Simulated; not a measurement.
# H_i (bond centre, by S) (+1) in a 72-atom cell of MgS (F-43m), part 2 of 2

Wanted: the geometry of H_i (bond centre, by S) at charge +1 in MgS (F-43m), and the states that it brings. We take a cell of 72 host atoms with 1 H put in.

Plane-wave PAW DFT, PBEsol; relaxation and single points of a defect supercell at fixed charge in a uniform background.

So far: The structure; Geometry, PBEsol.

## Step 3: Single point on the relaxed structure

Level of this step: plane-wave PAW DFT, PBEsol; single point of a charged defect supercell on the structure relaxed with PBEsol.

This run also reports how far each state near the gap is spread.

qp1.point/input.yaml reads:

```yaml
crystal:
  checkpoint: "../qp1.relax.run"
  host: checkpoint
total_charge: 1
basis:
  ecutwfc: 420
  xc_grid: 2
hamiltonian:
  xc: pbesol
kpoints:
  mp_grid: { grid: [1, 1, 1] }
scf:
  occupations: { method: fixed }
  max_iter: 60
output:
  forces: true
  eigenvalues: true
  charged_corrections:
    epsilon: 4.14
    static_epsilon: 6.69
    defect_position: [0.375, 0.541667, 0.53125]
  eigenstates: { localisation: true }
  populations: true
  band_densities: [{ bands: [v1, v1] }, { bands: [c1, c1] }]
  write_density: true
  write_potential: true
  volumetric_format: npy
  elf: true
checkpoint:
  read: "../qp1.relax.run"
  write: "../qp1.point.run"
  compress: false
  write_wavefunctions: false
  write_every: 100000
```

Command:

```
dft run input.yaml --threads 4 --pin off --max-ram 6594MiB --backend cpu --events-out ev --progress --plain --runs-dir out
```

Numbers of over 12 decimals in the logs are rounded to 6 here.

The log of the run:

```text
[...]
crystal.checkpoint: the structure is that of <dir>, a `relax` run, at its step 21: its result, under pbesol at a charge of 1 e; 73 atoms read, 0 with a starting moment; crystal.structure_sha256 for this input is
[...]
Crystal: 73 atoms, lattice volume = 1624.580 Å³
Basis set: ecut = 420 eV, 31637 PW (Γ), exchange–correlation on 162×162×216 points (8 copies of the dense FFT grid, shifted against one another)
Bands: 361, of which v1, the nominal top of the filled ones, is band 288 counted from 1 (287 counted from 0)
Symmetry: 1 space group operations
[...]
k-points: 1
[...]
SCF iter   1: F=—  HF=-100809.055077 eV  |F-HF|=—  |Δ(HF+E_count)|=         —  Δρ=9.45e-7  dr2=2.64e-8  ethr=1.45e-11  ⟨swp⟩=3.0  Hψ=885  notcnv=0
[...]
SCF iter   2: F=-100809.055077 eV  HF=-100809.055077 eV  |F-HF|=5.05e-9  |Δ(HF+E_count)|=   4.07e-9  Δρ=5.35e-7  dr2=8.93e-9  ethr=4.58e-12  ⟨swp⟩=7.0  Hψ=1735  notcnv=0
SCF 1 converged in 2 iterations: F = -100809.055077 eV  dr2 = 8.93e-9
[...]
SCF converged after 2 iterations
Free energy (F): -100809.055077 eV
[...]
Internal energy: -100809.055077 eV  (E = F + TS)
E sigma→0 (E₀):  -100809.055077 eV
Fermi energy:    3.174940 eV
[...]
--- Forces (eV/Å), atoms counted from 1 ---
  atom   1  Mg     0.00011304     0.00094638     0.00051921
  atom   2  S      0.00151657     0.00051389     0.00657992
  [... 19 atoms left out ...]
  atom  22  S      0.00034287     0.00215213     0.00203398
  [... 13 atoms left out ...]
  atom  36  S     -0.00392864    -0.00516536     0.00068609
  atom  37  Mg    -0.00109002    -0.00013237    -0.00247985
  atom  38  S     -0.00302822    -0.00623355     0.00455661
  atom  39  Mg    -0.00165567    -0.00191533     0.00060693
  [... 4 atoms left out ...]
  atom  44  S      0.00253675    -0.00069901     0.00215726
  atom  45  Mg     0.00112130    -0.00211372     0.00148655
  atom  46  S      0.00031219    -0.00140122    -0.00175743
  [... 14 atoms left out ...]
  atom  61  Mg    -0.00136717     0.00021542    -0.00034531
  [... 11 atoms left out ...]
  atom  73  H      0.00684264     0.00725035    -0.00637211
  max |Σ_I F_I| component: 1.43e-5 eV/Å
--- Charged-cell corrections in eV (Makov–Payne, q = +1.000 e, ε = 4.140 of the electrons, 6.690 with the ions) ---
[...]
E_corr1          = +0.420482  (monopole, q²α_M/2εL)
  F Makov-Payne    = n/a  (the rows are of the electrons' constant alone; dft place-levels tells what screens the charge)
[...]
--- Band table (eV) ---
[...]
--- Löwdin populations: 73 sites ---
  site symbol       q [e]
     0     Mg      8.5873
     1      S      7.2822
  [... 19 atoms left out ...]
    21      S      7.2812
  [... 13 atoms left out ...]
    35      S      7.2776
    36     Mg      8.5831
    37      S      6.7777
    38     Mg      8.5828
  [... 4 atoms left out ...]
    43      S      7.2788
    44     Mg      8.5829
    45      S      7.2815
  [... 14 atoms left out ...]
    60     Mg      8.5829
  [... 11 atoms left out ...]
    72      H      0.8594
  spilling = 0.007585 (of n_electrons = 576.000000)
--- Band densities, each state counted as filled ---
  window                                       electrons  max residual (eV)  cut levels
  bands: [v1, v1]                               2.000000             2.9e-9           1
  bands: [c1, c1]                               2.000000             7.0e-5           0
```

Elapsed: 11 s, on 4 threads of Arm Neoverse V2, shared host; peak memory 1.9 GiB; 41 s of CPU time.

States next to the filling edge at the first k-point, on the run's own zero (eigenstates.tsv). The participation number counts the atoms that a state is spread over, of 73; bands count from 0.

```
spin  band  energy (eV)  occupation  participation  largest share on  share
both   282        2.977        2.00           32.2               S70   0.07
both   283        3.002        2.00           31.3                S4   0.08
both   284        3.003        2.00           32.6               S28   0.06
both   285        3.168        2.00           39.7               S18   0.04
both   286        3.175        2.00           35.6               S50   0.05
both   287        3.175        2.00           35.6               S18   0.05
both   288        6.409        0.00           57.3              Mg39   0.06
both   289        6.972        0.00           10.4               S38   0.19
both   290        7.422        0.00           36.4              Mg39   0.10
both   291        7.561        0.00           55.6               Mg5   0.04
both   292        7.584        0.00           53.9              Mg45   0.04
```

Under PBEsol at the zone centre alone, the highest filled state is spread over 36 of 73 atoms, and the lowest empty one, 3.23 eV above it, is spread over 57 of 73 atoms.

Löwdin populations of the atoms near the centre, and their excess over far atoms of the same element, which can also hold differences between inequivalent host sites (the log counts sites from 0):

| atom | distance from the centre (Å) | electrons | excess |
| --- | --- | --- | --- |
| S38 | 1.14 | 6.778 | -0.506 |
| Mg45 | 1.43 | 8.583 | -0.005 |
| H73 | 1.73 | 0.859 | - |
| S44 | 3.10 | 7.279 | -0.005 |
| S22 | 3.11 | 7.281 | -0.002 |
| S46 | 3.12 | 7.282 | -0.002 |
| Mg37 | 3.24 | 8.583 | -0.005 |
| Mg61 | 3.25 | 8.583 | -0.005 |

Smooth density of the highest filled band in the bc plane at fractional x = 0.375, through the centre, with atoms of Mg and S within 0.45 Å of it.

Ten even steps from '0' (0.00 × 1e-2 Å⁻³) to '9' (1.95 × 1e-2 Å⁻³), each cell a mean:
```
0000000000000000000000000000000000
0000000000000000000000000000000000
0000000000000000000000000000000000
0110000000000001100000012222100000
0122110000000112210000012344310000
0001000000000000010000000111110000
0000000000000000000000000000000000
0000000000000000000000000000000000
0000000000000000000000000000000000
0111100000000000000000011111000000
0122211000000000000000001222100000
0000000000000000000000000000000000
0000000000000000000000000000000000
0000000000000000000000000000000000
1000000000000000000000000000000000
2444431000012212210000123222100001
1467874100002344531000024655420000
0012332100000111221000001222210000
0000000000000000000000000000000000
0000000000000000000000000000000000
0000000000010000000000000000000000
3443431000024435420000135444210001
2588984200013568973100136887631000
0123333210000122332100001333221000
```
Columns run along b (12.0 Å), rows up along c (16.0 Å). Atoms in or near the plane, at fractional coordinates: Mg at (0.00, 0.00), S at (0.09, 0.06), Mg at (0.00, 0.25), S at (0.08, 0.31), Mg at (0.00, 0.50), S at (0.08, 0.57), Mg at (0.00, 0.75), S at (0.08, 0.81), Mg at (0.34, 0.00), S at (0.42, 0.06), Mg at (0.33, 0.25), S at (0.42, 0.31), S at (0.42, 0.81), Mg at (0.67, 0.00) and more.

Smooth density of the lowest empty band in the bc plane at fractional x = 0.375, through the centre, with atoms of Mg and S within 0.45 Å of it.

Ten steps, logarithmic in the rise over the least value, from '0' (0.01 × 1e-2 Å⁻³) to '9' (1.98 × 1e-2 Å⁻³), each cell a mean:
```
4444322344444554322333223322224444
4444444444444555554443211233445555
2123234554213323455543013311345554
0468852455237876324554135664124553
2368985145424899742455314676403454
3225663256766556640234332244301334
3343223578999876432344333321112333
2234445678999998765544322223333332
1332134566788888766543113321123210
3677631345444444444543036775202320
1366763033303788863233214666501332
3222331012211589986202211233202333
3344333333221112332112112333233443
2234444444321234555543211234444443
0332134554302432356653024322344431
2577632455413677524554146764135542
2367762245542367751344325775314554
3323441034444323430133321344204544
4443211234344554322333333321124554
3334433333333444444444322333334444
0122123332102322234443101211233332
2566631233115766412343025665213331
1467763033312677630233214677511333
3223441033332234420122221244301333
```
Columns run along b (12.0 Å), rows up along c (16.0 Å). Atoms in or near the plane, at fractional coordinates: Mg at (0.00, 0.00), S at (0.09, 0.06), Mg at (0.00, 0.25), S at (0.08, 0.31), Mg at (0.00, 0.50), S at (0.08, 0.57), Mg at (0.00, 0.75), S at (0.08, 0.81), Mg at (0.34, 0.00), S at (0.42, 0.06), Mg at (0.33, 0.25), S at (0.42, 0.31), S at (0.42, 0.81), Mg at (0.67, 0.00) and more.

Valence density in the bc plane at fractional x = 0.375, through the centre, with atoms of Mg and S within 0.45 Å of it. It is the smooth field of the valence electrons, not physical close to the nuclei.

Ten steps, logarithmic in the rise over the least value, from '0' (0.0 e/Å³) to '9' (4.5 e/Å³), each cell a mean:
```
9632232223898422222226985222222259
3332110011234321100012343321000112
4555321001245554310012355543200023
5666653211346666642112456666531113
4566665435545666664322346666653223
7445555436764455554348974555543479
9622222211232122222226985222222259
4432100000000000000012343321000113
4555321000112222100002355543200023
5666653210134555431012356666531113
4566665422234666654212346666653223
7445555436763456665335774555543479
9732222225885233443324897322222259
4432100011244322111112344321000113
4555321001245554310012345543200013
5666653211246666642112356666431113
4566665422335666664322346666653223
8445555436985455554348964556554479
9732222224898322222226985222222259
4432100001234321100012343221000112
4555321001245554310012355543200013
5666653211246666642112456666431113
4566665422335666664323346666653233
7445655436996455554348974555543489
```
Columns run along b (12.0 Å), rows up along c (16.0 Å). Atoms in or near the plane, at fractional coordinates: Mg at (0.00, 0.00), S at (0.09, 0.06), Mg at (0.00, 0.25), S at (0.08, 0.31), Mg at (0.00, 0.50), S at (0.08, 0.57), Mg at (0.00, 0.75), S at (0.08, 0.81), Mg at (0.34, 0.00), S at (0.42, 0.06), Mg at (0.33, 0.25), S at (0.42, 0.31), S at (0.42, 0.81), Mg at (0.67, 0.00) and more.

From the caveats of place-levels on the PBEsol run of this state at the zone centre alone, each cut to its opening words:

- charge +1: how wide its charge is, is not read beside other atoms or cores, and a band state would take no correction
- charge +1: its only k-point is the zone centre, where a defect's energies can be off by tenths of an eV or more
- charge +1: its displacements don't fall off away from the defect: farther atoms stand 0.015 Å off the host's places

## Step 4: Summary of results

| Property | Result |
| --- | --- |
| charge | +1 |
| total moment | none, the run has no spin polarisation |
| energy gained in the first finished relaxation of this state as set up | 5.36 eV, from the start as set up |
| largest displacement from the places given at the start | 1.73 Å |
| neighbours of H73 | S 1.38, Mg 2.62, Mg 2.65, Mg 2.65, S 2.76, S 2.81, S 2.81 Å |
| correction by place-levels, image charge and alignment (PBEsol) | 0.27 eV |
| highest filled state at the first k-point | spread over 36 of 73 atoms |
| lowest empty state at the first k-point | 3.23 eV above it, spread over 57 of 73 atoms |

What this shows: At charge +1 the cell relaxes by 5.36 eV from its start (a figure that depends in part on that start) in its first finished relaxation; after the last one (PBEsol) atoms stand up to 1.73 Å from the places given at the start; at the first k-point the highest filled state is spread over 36 of 73 atoms and the lowest empty one lies 3.23 eV above it. place-levels (PBEsol) holds charge +1 at 0 μB, and puts (+1/0) at 2.90 eV (no change of the lowest state) above the valence top, with a gap of 3.31 eV. The energy fell by 5.356 eV from the randomly displaced start; against the sites as typed, H73 ends farthest off, by 1.73 Å, once the mean shift is taken out. H73 ends 1.73 Å from where it was put, so the defect's name tells the start alone. What this leaves open: sampling at the zone centre alone can move energies of charged and open-shell states by tenths of an eV or more in cells of this size; PBEsol makes the gap too small and tends to spread out bound carriers.

[Logs are printed without paths, hosts, clocks, repeated set-up lines and the standing remarks that a program may print on its own settings, such as how far it seeks lower states.]

[Hosts, paths, dates, database ids (printed as entryN), source tags and the programs' standing remarks are cut or masked in the printed files.]

[A defect's name tells the site on which it was built; relaxed atoms can leave that site.]

[For some hosts the program warned that the k-mesh of the response run may be too coarse for force constants and the static dielectric constant; such warnings are not shown here.]
